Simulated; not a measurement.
# Charge state −1 of V_Cd in CdS (P6_3mc), part 2 of 2

How does the lattice of CdS (P6_3mc) respond to V_Cd at charge −1, and which states lie at the filling edge? The model is a cell of 72 host atoms with 1 Cd taken out.

Plane-wave PAW DFT, r2SCAN; relaxation and single points of a defect supercell at fixed charge in a uniform background.

So far: The structure; Geometry, r2SCAN.

### Step 3. Levels and charges at this geometry

Level of this step: plane-wave PAW DFT, r2SCAN; single point of a charged defect supercell on the structure relaxed with r2SCAN; PAW set soft_1.

Defect states can disperse in a cell of this size, so the energy is taken again at a 2×2×2 shifted mesh, on the relaxed structure. This run also reports how far each state near the gap is spread, and the spin density at the nuclei.

The sampling is now a 2×2×2 shifted mesh.

Input file qm1_M1.point/input.yaml:

```yaml
crystal:
  checkpoint: "../qm1_M1.relax.run"
  host: checkpoint
total_charge: -1
basis:
  ecutwfc: 500
  xc_grid: 2
hamiltonian:
  xc: r2scan
  pseudopotentials: { kind: paw, paw: { folder: soft_1 } }
kpoints:
  mp_grid: { grid: [2, 2, 2], shift: [0.5, 0.5, 0.5] }
magnetization:
  spin_polarized: true
  initial_magnetization: 1
  spin_locking: { lock_magnetization: hard }
scf:
  occupations: { method: fermi_dirac, width: 0.01 }
  max_iter: 80
output:
  forces: true
  eigenvalues: true
  charged_corrections:
    epsilon: [6.29, 6.29, 6.38]
    static_epsilon: [9.82, 9.82, 10.49]
    defect_position: [0.444444, 0.555556, 0.500053]
  eigenstates: { localisation: true }
  populations: true
  efg: {}
  band_densities: [{ bands: [v1, v1] }, { bands: [c1, c1] }]
  write_density: true
  write_potential: true
  volumetric_format: npy
checkpoint:
  read: "../qm1_M1.relax.run"
  write: "../qm1_M1.point.run"
  compress: false
  write_wavefunctions: false
  write_every: 100000
```

Command:

```sh
$ dft run input.yaml --threads 6 --pin off --max-ram 37683MiB --backend cuda --events-out ev --progress --plain --runs-dir out
```

Numbers of over 12 decimals in the logs are rounded to 6 here.

Log:

```text
[...]
crystal.checkpoint: the structure is that of <dir>, a `relax` run, at its step 6: its result, under r2scan at a charge of -1 e; 71 atoms read, 0 with a starting moment; crystal.structure_sha256 for this input is
Cd: output.efg is read without spin–orbit coupling, which moves field gradients at and beside such atoms by some per cent and up to a factor of two; PAW files take it under magnetization.noncollinear and magnetization.spin_orbit
[...]
concurrent solve slots: 4 of 6 are kept, ahead of what memory takes: no pass of the eigensolver takes more rounds on 4
[...]
GPU FFT provider: cuFFT
GPU libraries: cuBLAS 13.8.2, cuFFT 12.4.0, cuSOLVER 12.3.4
Crystal: 71 atoms, lattice volume = 1829.072 Å³
Basis set: ecut = 500 eV, 46549 PW (Γ), exchange–correlation on 192×192×200 points (8 copies of the dense FFT grid, shifted against one another)
Bands: 551, of which v1, the nominal top of the filled ones, is band 459 counted from 1 (458 counted from 0)
Symmetry: 1 space group operations
[...]
k-points: 4 of 8 (time reversal used)
[...]
Stability of the state it starts from, as read at its close in the collinear treatment: not read, because the mixer in use, unlike msr1, does not test its closes by its own steps (another_mixer); its run was given moments
Starting moments: Σ|m| = 1 μB on 71 of 71 sites; this step starts from the density that it was given
[...]
GPU buffer pool allocated for 921600 grid points (all kernels)
[...]
SCF iter   1: F=—  HF=-322045.324328 eV  |F-HF|=—  |Δ(HF+E_count)|=         —  Δρ=1.67e-3 (↑3.67e-4 ↓1.67e-3)  dr2=1.65e-1  dr2_τ=8.92e-4  dr2_m=1.20e-2  M=1.000 μB ∫|m|=1.160 μB  β_m=1.20  ethr=1.82e-5  ⟨swp⟩=8.2  Hψ=28362  notcnv=0
[...]
spin=Collinear: Kerker preconditioning applied to the charge; magnetization (m = ρ↑ − ρ↓) channel mixes plain (no charge-response kernel on spin).
SCF iter   2: F=—  HF=-322045.343304 eV  |F-HF|=—  |Δ(HF+E_count)|=   1.90e-2  Δρ=1.55e-3 (↑6.34e-4 ↓1.55e-3)  dr2=3.05e-1  dr2_τ=3.48e-4  dr2_m=4.40e-3  M=1.000 μB ∫|m|=1.157 μB  β_m=1.20  ethr=1.80e-5  ⟨swp⟩=2.5  Hψ=7574  notcnv=0  defer=342  κ⁻¹=1.0e0(r=1)
[...]
SCF iter  27: F=-322045.326415 eV  HF=-322045.326415 eV  |F-HF|=2.16e-8  |Δ(HF+E_count)|=   3.13e-8  Δρ=5.50e-7 (↑4.56e-7 ↓5.50e-7)  dr2=3.68e-8  dr2_τ=1.72e-10  dr2_m=6.55e-10  M=1.000 μB ∫|m|=1.154 μB  ethr=5.76e-12  ⟨swp⟩=7.5  Hψ=23318  notcnv=0
SCF 1 converged in 27 iterations: F = -322045.326415 eV  dr2 = 3.68e-8
[...]
this state was not tested for a lower state beside it, because the mixer in use, unlike msr1, does not test its closes by its own steps (another_mixer; see scf.mixing.algorithm and scf.lower_state_search)
SCF converged after 27 iterations
Magnetization: 1.0000 μB (459.0000 up, 458.0000 down)
Absolute magnetization: 1.1554 μB (∫|ρ↑−ρ↓|, with the PAW one-centre terms)
[...]
Per-site moments (μB) at R_I (Å): [(0.000302759, 1.051760), (0.00029392, 1.046404), (0.00619069, 1.047878), [... 68 left out ...]
Free energy (F): -322045.326415 eV
[...]
Internal energy: -322045.321299 eV  (E = F + TS)
E sigma→0 (E₀):  -322045.323857 eV
Entropy (-TS):   -0.005116 eV (-0.072 meV/atom)
Fermi energy:    6.164528 (↑ 7.184160, ↓ 6.164528) eV
[...]
--- Forces (eV/Å), atoms counted from 1 ---
  atom   1  Cd     0.01480006     0.01048336     0.01267079
  atom   2  Cd     0.02414271    -0.00939911     0.00226835
  [... 6 atoms left out ...]
  atom   9  Cd    -0.01341206     0.02067394    -0.01471462
  [... 1 atom left out ...]
  atom  11  S     -0.02034634     0.00743270    -0.00762649
  [... 1 atom left out ...]
  atom  13  Cd    -0.02855771     0.02125556     0.02168955
  atom  14  Cd    -0.02786035    -0.01349156    -0.01517937
  [... 20 atoms left out ...]
  atom  35  S      0.00960902     0.00525780     0.00441152
  [... 1 atom left out ...]
  atom  37  Cd    -0.04072629     0.02436210    -0.00213962
  [... 1 atom left out ...]
  atom  39  S      0.03839902    -0.03445200    -0.00065093
  atom  40  Cd    -0.03032807     0.00863577     0.00462939
  [... 1 atom left out ...]
  atom  42  S     -0.00589039     0.00741391    -0.01515779
  [... 1 atom left out ...]
  atom  44  Cd    -0.04006891     0.02194280     0.01694291
  [... 27 atoms left out ...]
  max |Σ_I F_I| component: 2.90e-2 eV/Å
--- PAW observables at the nuclei: V_zz in 10²¹ V/m², potentials from the cell's mean, atoms counted from 1 ---
  [... 16 lines on atoms farther from the defect left out ...]
  atom   9  Cd V_zz =    -4.971125   η = 0.3281   by run symmetry: allowed
            electrostatic potential = -7703.898172 V   contact ρ = 1092709.177427 e/Å³   contact ρ_s (e/Å³): all electrons -0.351194, valence -0.330573
  [... 2 lines on atoms farther from the defect left out ...]
  atom  11  S  V_zz =    -2.336291   η = 0.3357   by run symmetry: allowed
[...]
atom  13  Cd V_zz =    -6.532093   η = 0.1033   by run symmetry: allowed
[...]
atom  14  Cd V_zz =    -4.481720   η = 0.2645   by run symmetry: allowed
[...]
atom  35  S  V_zz =    -1.116455   η = 0.3235   by run symmetry: allowed
[...]
atom  37  Cd V_zz =    -6.218855   η = 0.0978   by run symmetry: allowed
[...]
atom  39  S  V_zz =    -6.112535   η = 0.0889   by run symmetry: allowed
[...]
atom  40  Cd V_zz =    -4.604682   η = 0.4047   by run symmetry: allowed
[...]
atom  42  S  V_zz =    -1.974962   η = 0.4674   by run symmetry: allowed
[...]
atom  44  Cd V_zz =    -6.552598   η = 0.0932   by run symmetry: allowed
[...]
F Makov-Payne    = n/a  (the rows are of the electrons' constant alone; dft place-levels tells what screens the charge)
[...]
--- Band table (eV; the first three rows and the last of 8) ---
[...]
[... further k-points left out ...]
--- Löwdin populations: 71 sites ---
  site symbol       q [e]    m [muB]
     0     Cd     18.7067    -0.0001
     1     Cd     18.7050    -0.0001
  [... 6 atoms left out ...]
     8     Cd     18.7081    -0.0002
  [... 1 atom left out ...]
    10      S      6.9773     0.1848
  [... 1 atom left out ...]
    12     Cd     18.7138     0.0001
    13     Cd     18.7077    -0.0003
  [... 20 atoms left out ...]
    34      S      6.9692     0.2418
  [... 1 atom left out ...]
    36     Cd     18.7134    -0.0000
  [... 1 atom left out ...]
    38      S      7.0273     0.0459
    39     Cd     18.7071    -0.0003
  [... 1 atom left out ...]
    41      S      6.9705     0.2079
  [... 1 atom left out ...]
    43     Cd     18.7137     0.0001
  [... 27 atoms left out ...]
  spilling = 0.007145 (of n_electrons = 917.000000)
--- Band densities, each state counted as filled ---
  window                                       electrons  max residual (eV)  cut levels
  bands: [v1, v1]                    1.000000 + 1.000000             2.2e-7           0
  bands: [c1, c1]                    1.000000 + 1.000000             2.6e-4           0
```

Elapsed: 58 s, on 1 × NVIDIA H100 80GB HBM3 with 6 threads of AMD EPYC 7R13 (Zen 3), shared host; peak memory 5.9 GiB.

Under r2SCAN at a 2×2×2 shifted mesh the largest force component on this structure is 0.09 eV/Å.

States next to the filling edge at the first k-point, on the run's own zero (eigenstates.tsv). The participation number counts the atoms that a state is spread over, of 71; bands count from 0.

| spin | band | energy (eV) | occupation | participation | largest share on | share |
| --- | --- | --- | --- | --- | --- | --- |
| down | 452 | 5.662 | 1.00 | 40.6 | S35 | 0.05 |
| down | 453 | 5.687 | 1.00 | 37.6 | S39 | 0.08 |
| down | 454 | 5.742 | 1.00 | 43.7 | S42 | 0.06 |
| down | 455 | 5.798 | 1.00 | 44.7 | S35 | 0.05 |
| down | 456 | 5.919 | 1.00 | 10.8 | S11 | 0.25 |
| down | 457 | 6.085 | 1.00 | 7.3 | S39 | 0.33 |
| down | 458 | 6.181 | 0.17 | 5.9 | S35 | 0.37 |
| down | 459 | 8.796 | 0.00 | 69.6 | Cd49 | 0.02 |
| down | 460 | 9.345 | 0.00 | 57.9 | Cd25 | 0.03 |
| down | 461 | 9.416 | 0.00 | 57.7 | Cd34 | 0.03 |
| down | 462 | 9.622 | 0.00 | 66.9 | Cd1 | 0.02 |
| up | 453 | 5.664 | 1.00 | 39.7 | S39 | 0.07 |
| up | 454 | 5.694 | 1.00 | 43.3 | S42 | 0.05 |
| up | 455 | 5.729 | 1.00 | 38.2 | S35 | 0.08 |
| up | 456 | 5.783 | 1.00 | 27.8 | S11 | 0.13 |
| up | 457 | 5.932 | 1.00 | 21.7 | S35 | 0.15 |
| up | 458 | 6.001 | 1.00 | 6.7 | S39 | 0.36 |
| up | 459 | 8.781 | 0.00 | 69.7 | Cd48 | 0.02 |
| up | 460 | 9.333 | 0.00 | 58.0 | Cd25 | 0.03 |
| up | 461 | 9.402 | 0.00 | 57.7 | Cd34 | 0.03 |
| up | 462 | 9.613 | 0.00 | 67.1 | Cd1 | 0.02 |
| up | 463 | 9.910 | 0.00 | 61.9 | Cd18 | 0.03 |

Valence electrons by atom (Löwdin), nearest atoms first, with the excess over far atoms of the same element, which can also hold differences between inequivalent host sites (the log counts sites from 0):

| atom | distance from the centre (Å) | electrons | excess |
| --- | --- | --- | --- |
| S39 | 2.36 | 7.027 | -0.090 |
| S11 | 2.44 | 6.977 | -0.140 |
| S42 | 2.46 | 6.971 | -0.147 |
| S35 | 2.53 | 6.969 | -0.148 |
| Cd13 | 4.02 | 18.714 | 0.009 |
| Cd44 | 4.03 | 18.714 | 0.009 |
| Cd37 | 4.04 | 18.713 | 0.008 |
| Cd9 | 4.07 | 18.708 | 0.003 |

The largest moments in the atoms' spheres: S35 0.16, S42 0.14, S11 0.13, S50 0.04, S27 0.04, S58 0.04 μB.

Contact couplings A = (2/3) μ0 ge μB gN μN ρs / (2S h), for each element's most abundant magnetic isotope:

| atom | isotope | distance from the centre (Å) | contact spin density (e/Å³) | A (MHz) |
| --- | --- | --- | --- | --- |
| Cd69 | 111Cd | 4.10 | -0.587 | 82.8 |
| Cd6 | 111Cd | 4.09 | -0.556 | 78.5 |
| Cd30 | 111Cd | 4.11 | -0.553 | 78.1 |
| Cd61 | 111Cd | 4.11 | -0.535 | 75.5 |
| Cd45 | 111Cd | 4.09 | -0.510 | 71.9 |
| Cd14 | 111Cd | 4.09 | -0.458 | 64.7 |
| Cd33 | 111Cd | 4.12 | -0.438 | 61.7 |
| Cd40 | 111Cd | 4.07 | -0.385 | 54.3 |
| Cd9 | 111Cd | 4.07 | -0.351 | 49.5 |
| Cd53 | 111Cd | 7.20 | -0.243 | 34.3 |

Spin density in the ac plane at fractional y = 0.556, through the centre, with atoms of Cd and S within 0.45 Å of it.

Values in units of 1e-3 e/Å³, 13 rows by 16 columns, each cell a mean:
```
 0.0  0.2  0.1  0.0  0.1  0.1  0.1  0.3  0.0  0.1  0.1  0.0  0.2  0.0  0.1  0.1
 0.0  0.0  0.0  0.0  0.1  0.0  0.0  0.0  0.0  0.0  0.0  0.0  0.0  0.0  0.0  0.0
 0.0  0.0  0.0  0.0  0.0  0.1  0.5  0.4  0.0 -0.1  0.0  0.0 -0.1  0.0  0.0  0.0
 0.7  0.8  0.9  0.3  0.0  1.1  5.9  3.7  1.3  0.0  0.0  1.0  0.3  0.9  0.1  0.0
 0.4  0.3  0.8  0.3 -0.1  0.5  3.3  6.8  3.8  0.1  0.0  0.5  0.0  0.8  0.1  0.0
 0.0  0.2  0.4 -0.1  0.1  0.2  0.5  1.1  0.3  0.2 -0.1  0.1  0.3  0.1  0.0  0.0
 0.0  3.1  3.0 -0.2  3.6  5.2  0.6  0.0  2.6  6.1  0.7  0.8  4.6  1.1  0.3  0.6
 0.3 -0.4 -0.5 -0.2  4.3  6.7  0.8  0.0  3.6  7.4  0.8 -0.6 -0.6 -0.3  0.7  1.2
 0.0 -0.1 -0.1 -0.2 -0.2  0.1 -0.1 -0.1  0.1  0.0 -0.3 -0.2 -0.1 -0.1  0.0  0.0
 0.1  0.2  0.9  0.1 -0.2  0.1  0.5  0.2  0.4 -0.1 -0.2  0.7  0.8  0.1  0.0 -0.1
 1.2  1.8  2.5  0.9  0.0  0.7  2.8  1.7  2.2  0.0  0.2  2.7  1.6  2.8  0.3  0.0
 0.4  0.7  0.1  0.1  0.0  0.1  0.3  0.2  0.3  0.0  0.0  0.1  0.5  1.1  0.2  0.0
 0.0  0.2  0.1  0.0  0.0  0.0  0.1  0.2  0.0  0.0  0.0  0.0  0.3  0.0  0.0  0.0
```
Columns run along a (12.5 Å), rows up along c (13.5 Å). Atoms in or near the plane, at fractional coordinates: Cd at (0.11, 0.00), S at (0.11, 0.19), Cd at (0.12, 0.50), S at (0.11, 0.69), Cd at (0.44, 0.00), S at (0.44, 0.19), S at (0.44, 0.67), Cd at (0.78, 0.00), S at (0.78, 0.19), Cd at (0.77, 0.50), S at (0.78, 0.69).

Valence density in the ac plane at fractional y = 0.556, through the centre, with atoms of Cd and S within 0.45 Å of it. It is the smooth field of the valence electrons, not physical close to the nuclei.

Ten steps, logarithmic in the rise over the least value, from '0' (0 e/Å³) to '9' (20 e/Å³), each cell a mean:
```
13689741111114798631111125898521111
11234311111111344211111112343111111
00000000011000000000111000000000110
00000000000000000000000000000000000
00000000000000000000000000000000000
11222211111111111111111111222111111
12333331111112333321111123333321111
12332332100123323331000123323321000
02333321000012333321000012333210000
01122210000001222110000001222100000
01356521000000000000000013565200000
12699852100000000000000126998510000
12589742111100000000111125897411111
11234311111100000000111112343111111
00000000011000000000011000000000110
00000000000000000000000000000000000
00000000000000000000000000000000000
11222211111111222111111111222111111
12333331111113333321111123333321111
12332332100013323321000123323321000
01333321000012333321000012333210000
01122210000001222110000001222100000
01356420000002465310000013565210000
13799841000014899731000126998521000
```
Columns run along a (12.5 Å), rows up along c (13.5 Å). Atoms in or near the plane, at fractional coordinates: Cd at (0.11, 0.00), S at (0.11, 0.19), Cd at (0.12, 0.50), S at (0.11, 0.69), Cd at (0.44, 0.00), S at (0.44, 0.19), S at (0.44, 0.67), Cd at (0.78, 0.00), S at (0.78, 0.19), Cd at (0.77, 0.50), S at (0.78, 0.69).

Electrostatic potential energy in the ac plane at fractional y = 0.556, through the centre, with atoms of Cd and S within 0.45 Å of it. With pseudopotentials it is smooth inside the atoms' cores, unlike the true potential.

Values in eV, 13 rows by 16 columns, each cell a mean:
```
  4 -14 -12   6   9   7 -10 -16   1   9   9  -3 -16  -5   8   9
 10   9  10  11  10  10  10   9  10  10  10  10   9  10  10  10
 10  10  10  10   8   9  11  11  10   8   9  10  10  10   9   8
  5 -19 -15   7   6   7  -6 -14   4   6   7  -3 -22  -6   8   7
  7 -16 -13   9  11  10 -13 -23   2  11  10  -1 -19  -4  10  11
  8  -4  -3   8  12  13  12  11  12  12  11   3  -6   3  10  11
  2 -21 -21   2  10  12  13  13  13  11   9 -10 -25 -10   9  10
  9   1   1   9   9  11  13  13  12  10  10   6  -1   6  10   9
 11  11  11  11  10  11  12  12  11  10  10  11  11  11  10  10
  8  -1   1   8   6   8   4  -1   8   6   7   7  -3   5   7   6
  4 -27 -24   7   9   8 -20 -29  -1   9   9  -8 -29 -13   9   9
  9  -1   1  10  11  10   3  -3   8  11  11   7  -3   5  11  11
  2 -19 -16   5  11   7 -13 -19   0  10   9  -6 -21  -8   9  10
```
Columns run along a (12.5 Å; values clipped at the 3rd and 97th percentile), rows up along c (13.5 Å). Atoms in or near the plane, at fractional coordinates: Cd at (0.11, 0.00), S at (0.11, 0.19), Cd at (0.12, 0.50), S at (0.11, 0.69), Cd at (0.44, 0.00), S at (0.44, 0.19), S at (0.44, 0.67), Cd at (0.78, 0.00), S at (0.78, 0.19), Cd at (0.77, 0.50), S at (0.78, 0.69).

From the caveats of place-levels on the r2SCAN run of this state at a 2×2×2 shifted mesh, each cut to its opening words:

- charge −1 (1 μB): it parts from the run at its places by a charge that spreads by about 2.6 Å along one vector (1.9 Å or more is wide), by the spins about the atoms, where the [...]
- charge −1 (1 μB): flagged: stability check not made

### Step 4. Results

* charge: −1
* total moment: 1.00 μB, locked in the input
* energy gained in the first finished relaxation of this state as set up: 0.75 eV, from the randomly displaced start
* largest displacement from the ideal sites: 0.18 Å
* atoms nearest to the centre: S 2.36, S 2.44, S 2.46, S 2.53, Cd 4.02, Cd 4.03, Cd 4.04, Cd 4.07, Cd 4.07, Cd 4.09, Cd 4.09, Cd 4.09 Å
* correction by place-levels, image charge and alignment (r2SCAN): 0.42 eV
* states at the filling edge: filled in part
* largest moment in an atom's sphere: 0.16 μB on S35

In words: At charge −1 the cell relaxes by 0.75 eV from its start (a figure that depends in part on that start) in its first finished relaxation; after the last one (r2SCAN) atoms stand up to 0.18 Å from the ideal sites. place-levels (r2SCAN) holds charge −1 at 1 μB, and puts (0/−1) at 0.19 eV and (−1/−2) at 0.59 eV above the valence top, with a gap of 1.63 eV. The energy fell by 0.745 eV from the randomly displaced start; against the sites as typed, S39 ends farthest off, by 0.18 Å, once the mean shift is taken out. Against a neutral run at the same places, place-levels reads the difference in charge as wide (2.61 Å where it is widest against the cell, wide from 1.87 Å); the carrier so read can be that of either run. Under r2SCAN at a 2×2×2 shifted mesh, some levels at the filling edge are filled in part, under a smearing of 0.01 eV. What this leaves open: r2SCAN makes the gap too small and tends to spread out bound carriers; spin–orbit coupling, which can matter with heavy atoms, is left out.

[Logs are printed without paths, hosts, clocks, repeated set-up lines and the standing remarks that a program may print on its own settings, such as how far it seeks lower states.]

[Hosts, paths, dates, database ids (printed as entryN), source tags and the programs' standing remarks are cut or masked in the printed files.]

[A defect's name tells the site on which it was built; relaxed atoms can leave that site.]

[For some hosts the program warned that the k-mesh of the response run may be too coarse for force constants and the static dielectric constant; such warnings are not shown here.]
